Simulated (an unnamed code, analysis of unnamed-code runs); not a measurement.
**SiC (F-43m):O_C, thermodynamic levels from a 54-atom cell**

Charge states of O_C in SiC (F-43m), set against the band edges. Model: a cell of 54 host atoms with 1 C taken out and 1 O put in.

Main program and level: unnamed code; place-levels on PBE runs: charge-transition levels and formation energies with image-charge correction and potential alignment at the atomic sites; PAW set soft_1.

The experiments to compare with:

“Insight into the structural, elastic and electronic properties of a new orthorhombic 6O-SiC polytype” (2020, pmc:7200658) quotes from earlier work for SiC, cubic 3C zincblende (literature value): band gap (indirect gap) 2.4 eV [literature value; measurement temperature and method not stated].

### Step 1. The structure

The cell holds 54 atoms: 27 Si, 26 C and 1 O. Cell: a = 9.290 Å, b = 9.290 Å, c = 9.290 Å, α = 60.0°, β = 60.0°, γ = 60.0°. It derives from SiC (space group F-43m). Nearest the centre at fractional (0.417, 0.417, 0.417): O28 at 0.00 Å, Si27 at 1.90 Å, Si29 at 1.90 Å, Si33 at 1.90 Å, Si45 at 1.90 Å, C16 at 3.10 Å, C24 at 3.10 Å, C12 at 3.10 Å.

Known beforehand: the electronic dielectric constant, 7.06, and the static one, 10.43, computed on the host (DFPT, PBEsol, on the r2SCAN cell), and a cell off the functional's own equilibrium shifts the ionic part.

The cell's shortest repeat is 9.3 Å.

### Step 2. The runs of each charge state

Levels follow from differences of total energies between charge states, each relaxed by itself.

Random displacements of about 0.05 Å break the site symmetry at the start, so that the relaxation can reach a distorted minimum if there is one. Forces are taken at the zone centre alone. The cell holds 1 electron fewer than the neutral one, with a uniform background that keeps it neutral on the whole. The electron count is odd, so at least one spin is unpaired; this run locks the moment at 1 μB.

The sampling was tested on the host first: at the k-points planned (1x1x1 Gamma-centred) its energy lies 0.250 eV an atom from the dense-mesh value, so the final energies take a denser sampling.

One of the inputs; charge, spin and start change from state to state.

qp1_M1.relax_smeared/input.yaml reads:

```yaml
crystal:
  lattice:
    - [0.0, 6.56908479, 6.56908479]
    - [6.56908479, 0.0, 6.56908479]
    - [6.56908479, 6.56908479, 0.0]
  atoms:
    - { symbol: Si, position: [0.0, 0.0, 0.0] }
    - { symbol: C, position: [0.08333333, 0.08333333, 0.08333333] }
[... 7 atom lines left out ...]
    - { symbol: C, position: [0.08333333, 0.41666667, 0.41666667] }
[... 1 atom line left out ...]
    - { symbol: C, position: [0.08333333, 0.41666667, 0.75] }
[... 2 atom lines left out ...]
    - { symbol: Si, position: [0.0, 0.66666667, 0.33333333] }
    - { symbol: C, position: [0.08333333, 0.75, 0.41666667] }
[... 5 atom lines left out ...]
    - { symbol: C, position: [0.41666667, 0.08333333, 0.41666667] }
[... 1 atom line left out ...]
    - { symbol: C, position: [0.41666667, 0.08333333, 0.75] }
[... 1 atom line left out ...]
    - { symbol: C, position: [0.41666667, 0.41666667, 0.08333333] }
    - { symbol: Si, position: [0.33333333, 0.33333333, 0.33333333] }
    - { symbol: O, position: [0.41666667, 0.41666667, 0.41666667] }
    - { symbol: Si, position: [0.33333333, 0.33333333, 0.66666667] }
    - { symbol: C, position: [0.41666667, 0.41666667, 0.75] }
[... 1 atom line left out ...]
    - { symbol: C, position: [0.41666667, 0.75, 0.08333333] }
    - { symbol: Si, position: [0.33333333, 0.66666667, 0.33333333] }
    - { symbol: C, position: [0.41666667, 0.75, 0.41666667] }
[... 4 atom lines left out ...]
    - { symbol: Si, position: [0.66666667, 0.0, 0.33333333] }
    - { symbol: C, position: [0.75, 0.08333333, 0.41666667] }
    - { symbol: Si, position: [0.66666667, 0.0, 0.66666667] }
[... 2 atom lines left out ...]
    - { symbol: C, position: [0.75, 0.41666667, 0.08333333] }
    - { symbol: Si, position: [0.66666667, 0.33333333, 0.33333333] }
    - { symbol: C, position: [0.75, 0.41666667, 0.41666667] }
[... 7 atom lines left out ...]
    - { symbol: C, position: [0.75, 0.75, 0.75] }
  host:
    repeats: [3, 3, 3]
    atoms:
      - { symbol: Si, position: [0.0, 0.0, 0.0] }
      - { symbol: C, position: [0.25, 0.25, 0.25] }
total_charge: 1
basis:
  ecutwfc: 420
  xc_grid: 2
hamiltonian:
  xc: pbe
  pseudopotentials: { kind: paw, paw: { folder: soft_1 } }
kpoints:
  mp_grid: { grid: [1, 1, 1] }
magnetization:
  spin_polarized: true
  initial_magnetization: 1
  spin_locking: { lock_magnetization: hard }
scf:
  occupations: { method: fermi_dirac, width: 0.01 }
  max_iter: 60
output:
  forces: true
  charged_corrections:
    epsilon: 7.06
    static_epsilon: 10.43
    defect_position: [0.416667, 0.416667, 0.416667]
relax:
  f_tol: 0.01
  max_steps: 80
  random_displacement: { amplitude: 0.05, seed: 6036 }
checkpoint:
  write: "../qp1_M1.relax_smeared.run"
  compress: false
  write_wavefunctions: true
  write_every: 100000
```

The run is started by

```bash
> dft run input.yaml --threads 4 --pin off --max-ram 7536MiB --backend cpu --events-out ev --progress --plain --runs-dir out
```

Defect states can disperse in a cell of this size, so the energy is taken again at a 2×2×2 shifted mesh, on the relaxed structure.

The run of this state that the levels use, under PBE:

qp1_M1.point/input.yaml reads:

```yaml
crystal:
  checkpoint: "../qp1_M1.relax_smeared.run"
  host: checkpoint
total_charge: 1
basis:
  ecutwfc: 420
  xc_grid: 2
hamiltonian:
  xc: pbe
  pseudopotentials: { kind: paw, paw: { folder: soft_1 } }
kpoints:
  mp_grid: { grid: [2, 2, 2], shift: [0.5, 0.5, 0.5] }
magnetization:
  spin_polarized: true
  initial_magnetization: 1
  spin_locking: { lock_magnetization: hard }
scf:
  occupations: { method: fermi_dirac, width: 0.01 }
  max_iter: 60
output:
  forces: true
  eigenvalues: true
  charged_corrections:
    epsilon: 7.06
    static_epsilon: 10.43
    defect_position: [0.416667, 0.416667, 0.416667]
  eigenstates: { localisation: true }
  populations: true
  efg: {}
  band_densities: [{ bands: [v1, v1] }, { bands: [c1, c1] }]
  write_density: true
  write_potential: true
  volumetric_format: npy
  elf: true
checkpoint:
  read: "../qp1_M1.relax_smeared.run"
  write: "../qp1_M1.point.run"
  compress: false
  write_wavefunctions: false
  write_every: 100000
```

Relaxations under PBE at the zone centre alone; times on 4 threads of Arm Neoverse V1, shared host:

```csv
charge,moment (μB),occupations,outcome,steps,largest displacement against the far atoms (Å),time
0,0,fermi-dirac,converged,10,0.39,25 s
+1,1,fermi-dirac,converged,5,0.13,24 s
```

Single points under PBE at a 2×2×2 shifted mesh; times on 4 threads of Arm Neoverse V1, shared host:

| charge | moment (μB) | occupations | outcome | time |
| --- | --- | --- | --- | --- |
| 0 | 0 | fermi-dirac | converged | 30 s |
| +1 | 1 | fermi-dirac | converged | 66 s |

Distances (Å) from O28 to the nearest atoms after relaxation with PBE:

```
charge  moment (μB)       1.       2.       3.       4.      5.      6.
     0            0  Si 1.88  Si 1.88  Si 1.88  Si 2.52  C 2.81  C 2.81
    +1            1  Si 2.01  Si 2.01  Si 2.01  Si 2.03  C 3.08  C 3.08
```

### Step 3. Placing the levels, PBE

A charged cell interacts with its images and the background, and its potential has another zero than the host's. place-levels removes the first by a point-charge model, screened by the static dielectric constant since the ions have relaxed around the charge, and the second by comparing potentials at atoms far from the defect.

The host is a run of the defect-free crystal in the same cutoffs, grids and k-points, so that basis and sampling errors cancel in part in the differences. Its band edges come from a run of the primitive cell that searches the zone for them. Chemical potentials are energies per atom of C (diamond) and O (O2 molecule), run with the same functional and cutoff. Carbon is taken as diamond, which semilocal functionals can put about 0.1 eV an atom over graphite.

levels.point.yaml reads:

```yaml
host:
  run: host.point.run
  levels_from: { run: edges.point.run }
states: [q0.point.run, qp1_M1.point.run]
geometry_from:
  q0.point.run: q0.relax_smeared.run
  qp1_M1.point.run: qp1_M1.relax_smeared.run
chemical_potentials:
  C:
    energy: -250.80737
    dataset: "<sha256 of the dataset>"
  O:
    energy: -564.975157
    dataset: <sha256 of the dataset>
epsilon: 7.06
static_epsilon: 10.43
vertical:
  - { from: qp1_M1.point.run, to: qp1_M1.point_neutral.run }
```

The run is started by

```bash
> dft place-levels levels.point.yaml -- --threads 4 --pin off --max-ram 7536MiB
```

Numbers of over 12 decimals in the logs are rounded to 6 here.

Output:

```text
[... repeated set-up lines and file paths are left out, and long positions are rounded to six places ...]
(+1/0) 1.632 eV above the valence edge, in the conduction band
formation energy of charge +1: -2.070 eV with the Fermi level at the valence edge
formation energy of charge 0: -0.438 eV with the Fermi level at the valence edge
vertical +1 to 0: no energy, since no alignment is typed
  the change from vertical[0].from (qp1_M1.point.run) to vertical[0].to (qp1_M1.point_neutral.run): by its potential at epsilon 7.06 it stands at 0.385 0.387 0.386, with an rms radius of about 3.7 Å (2.1 2.1 2.1 Å across the planes of the cell's vectors); [...]
  edges by pbe of host.levels_from (edges.point.run), its mesh sampled to repeats of 34.06 Å (the valence edge +0.095 eV and the conduction edge -0.467 eV from those of the host's own run), gap 1.373 eV; the host is sampled to repeats of 18.58 Å
  the defect's cells are sampled to repeats of 18.58 Å, like sampling
  charge +1: -24278.9347 eV with its correction of +0.236 eV, at epsilon 10.43, aligned at sites: -0.0046 eV, mean over 19 atomic sites at or beyond 4.65 Å from the defect at [0.4167, 0.4167, 0.4167], with +0.000000 for the charge's moments and without [...]
  charge 0: +0.000 eV for its dipole among its images, +0.000 omitted
  of states[1] (qp1_M1.point.run): how wide its charge is, is not read beside other atoms or cores, and a band state would take no correction. [...]
  of states[0] (q0.point.run): its alignment with the host at atomic sites is doubtful: the mean over the far sites moves by -0.1607 eV from their farther parts to their nearer, more than 0.05 eV. [...]
  of vertical[0].from (qp1_M1.point.run): it parts from the run at its places by a charge that spreads by about 2.1 Å along one vector (1.3 Å or more is wide), by its potential at epsilon 7.06, taken for that of held ions (one typed too small widens it), [...]
```

Run time: 0.23 s. Hardware: 4 threads of Arm Neoverse V1, shared host.

Levels between the charges placed, in eV above the valence top:

```csv
,gap (eV),(+1/0)
PBE,1.37,1.63
```

Corrections by state:

| charge | moment (μB) | image terms and alignment (eV) | band filling (eV) | ε used | over the lowest of its charge, as the program ranks them, band filling apart (eV) |
| --- | --- | --- | --- | --- | --- |
| +1 | 1.0 | 0.236 | - | 10.43 | 0.000 |
| 0 | 0.0 | 0.000 | - | - | 0.000 |

The charged structures listed were also run neutral, and place-levels reads from each pair, by the potential or the spins, how wide the charge is by which they differ; that can be the carrier of either run.

| charge | rms radius (Å) | spread where it is widest against the cell (Å) | wide from (Å) | reading |
| --- | --- | --- | --- | --- |
| +1 | 3.7 | 2.13 | 1.31 | wide |

The neutral runs of these pairs need not share the spin of the lowest neutral state, and very wide values only mean spread over the cell.

From the program's caveats on the states, each cut to its opening words:

- charge +1 (1 μB): how wide its charge is, is not read beside other atoms or cores, and a band state would take no correction
- charge +1 (1 μB): its alignment with the host at atomic sites is doubtful: the mean over the far sites moves by -0.2058 eV from their farther parts to their nearer, more than [...]
- charge +1 (1 μB): the host's ions (past the first shell or, of a walk that freed a part, those that it held) aren't shown at rest: they stand up to 0.011 Å off their sites, 0.51 [...]
- charge 0: its alignment with the host at atomic sites is doubtful: the mean over the far sites moves by -0.1607 eV from their farther parts to their nearer, more than [...]

The host's formation energy from the elements is -0.272 eV per atom; it sets how far the chemical potentials can move.

Formation energies (eV), C-rich (Δμ(C) = 0.00 eV, Δμ(Si) = -0.54 eV, Δμ(O) = 0.00 eV):

| charge | Fermi level at the valence top | at the conduction bottom |
| --- | --- | --- |
| +1 | -2.07 | -0.70 |
| 0 | -0.44 | -0.44 |

Formation energies (eV), Si-rich (Δμ(Si) = 0.00 eV, Δμ(C) = -0.54 eV, Δμ(O) = 0.00 eV):

| charge | Fermi level at the valence top | at the conduction bottom |
| --- | --- | --- |
| +1 | -2.61 | -1.24 |
| 0 | -0.98 | -0.98 |

### Step 4. Summary of results

| Item | Value |
| --- | --- |
| gap of the host | 1.37 eV (PBE) |
| level (plus 1/0) | 1.63 eV above the valence top, past the conduction bottom |
| lowest of the charges placed, just above the valence top (0.02 eV) | +1 |
| lowest of the charges placed, just below the conduction bottom (0.02 eV) | +1 |
| lowest formation energy at mid-gap of the charges run, C-rich | -1.38 eV |
| lowest formation energy at mid-gap of the charges run, Si-rich | -1.93 eV |
| standing of these levels | doubtful, see below |

What this shows: Of the charges placed (0 and +1), +1 is the lowest from 0.02 eV above the valence top to 0.02 eV below the conduction bottom, a gap of 1.37 eV. A neutral run at a charged structure lies 0.22 eV below the neutral state placed. Unless it holds a band carrier, charge 0 isn't at its lowest here, and with that energy the steps would read (+1/0) 1.41 eV, which can change which charges are lowest. Charges above +1 and below 0 were not placed, so these runs say nothing of levels that involve them. States placed: +1 at 1 μB; 0 at 0 μB. Other spin states or structures, where not listed, weren't placed. O is taken at its element; compounds, which aren't counted here, bound the chemical potentials and would shift these formation energies. The lowest formation energy (C-rich and Si-rich) is negative across the gap, so the defect would form by itself: these chemical potentials lie beyond what competing compounds allow, or the host is unstable against it. Charge 0 ran without spin polarisation alone, with filled and empty levels under 1 eV apart; a triplet, if lower, would move its levels. The program doubts the alignment of potentials for at least one state, a sign that the cell is small. Keep in mind: PBE makes the gap too small and tends to spread out bound carriers; where a gas molecule sets a chemical potential or the host's formation energy, its binding is uncorrected; force components of up to 0.60 eV/Å remain in a run at the final settings.

Comparison with the measured values:

| quantity | measured | PBE |
| --- | --- | --- |
| band gap (least gap of the host) (eV) | 2.4 | 1.37 (-1.03 eV) |

Measured values from pmc:7200658 (2020).

**Verdict.** The band gap is off by -1.03 eV: a clear miss. Local and semilocal functionals usually give gaps below the measured ones. Zero-point and thermal motion shift the measured gap.

[Logs are printed without paths, hosts, clocks, repeated set-up lines and the standing remarks that a program may print on its own settings, such as how far it seeks lower states.]

[Hosts, paths, dates, database ids (printed as entryN), source tags and the programs' standing remarks are cut or masked in the printed files.]

[Where a table of states has a column of steps, it counts the stored structures, which are thinned; the runs took as many ionic steps or more.]

[A defect's name tells the site on which it was built; relaxed atoms can leave that site.]

[For some hosts the program warned that the k-mesh of the response run may be too coarse for force constants and the static dielectric constant; such warnings are not shown here.]
